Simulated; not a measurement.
In doubt: masses and optical values from hybrid runs of this build are listed as unsure, which bears on the screening that GW takes from such a start; one-shot GW on d or f shells is unsure, so the values of those runs are not to be relied on.

Rows from a G0W0 calculation on K2RbCoF6 (Fm-3m) (G0W0 on HSE06, plane waves, PAW; PAW set soft_1; 4×4×4 mesh, 984 empty bands, screening to 180 eV, PAW set soft_1 files), in eV. Spin-orbit coupling is left out.

```csv
row,Σx,Σc,Vxc,Z
A,-22.80,-6.17,-30.79,0.77
B,-22.23,-6.12,-30.13,0.78
C,-41.17,6.80,-34.19,0.77
D,-5.44,-2.73,-9.20,0.89
E,-41.31,6.76,-34.35,0.77
```

**Question.** Which rows are filled states and which are empty ones, and how can one tell?

Filled: C and E. Empty: A, B and D. The sign of Σc tells: for a filled state bare exchange, which holds its interaction with itself, lies below Vxc (Σx − Vxc is -7.0 eV or lower here) and screening gives part back as a positive Σc. For an empty state Σx lies above Vxc (+3.8 eV or more) and the Coulomb hole leaves Σc negative.

Run time: 2.1 min on 1 × NVIDIA H100 80GB HBM3 (shared by up to 6 runs) with 2 threads of AMD EPYC 7R13 (Zen 3), shared host (G0W0, HSE06, K2RbCoF6, 10 atoms, k-mesh 4×4×4, cutoff 420 eV, 984 empty bands, screening cutoff 180 eV, contour deformation).

[Paths, hosts, dates, memory and timing lines, banners, echoed tables and standing remarks are left out of the program output.]

[Logs are printed without paths, hosts, clocks, repeated set-up lines and the standing remarks that a program may print on its own settings, such as how far it seeks lower states.]

[Runs of the session that timed out or met a known fault of the program may be left out.]

[Cells called generated may have been cut or substituted from an entry of the Crystallography Open Database or the Materials Project.]

[Hosts, paths, dates, database ids (printed as entryN), source tags and the programs' standing remarks are cut or masked in the printed files.]
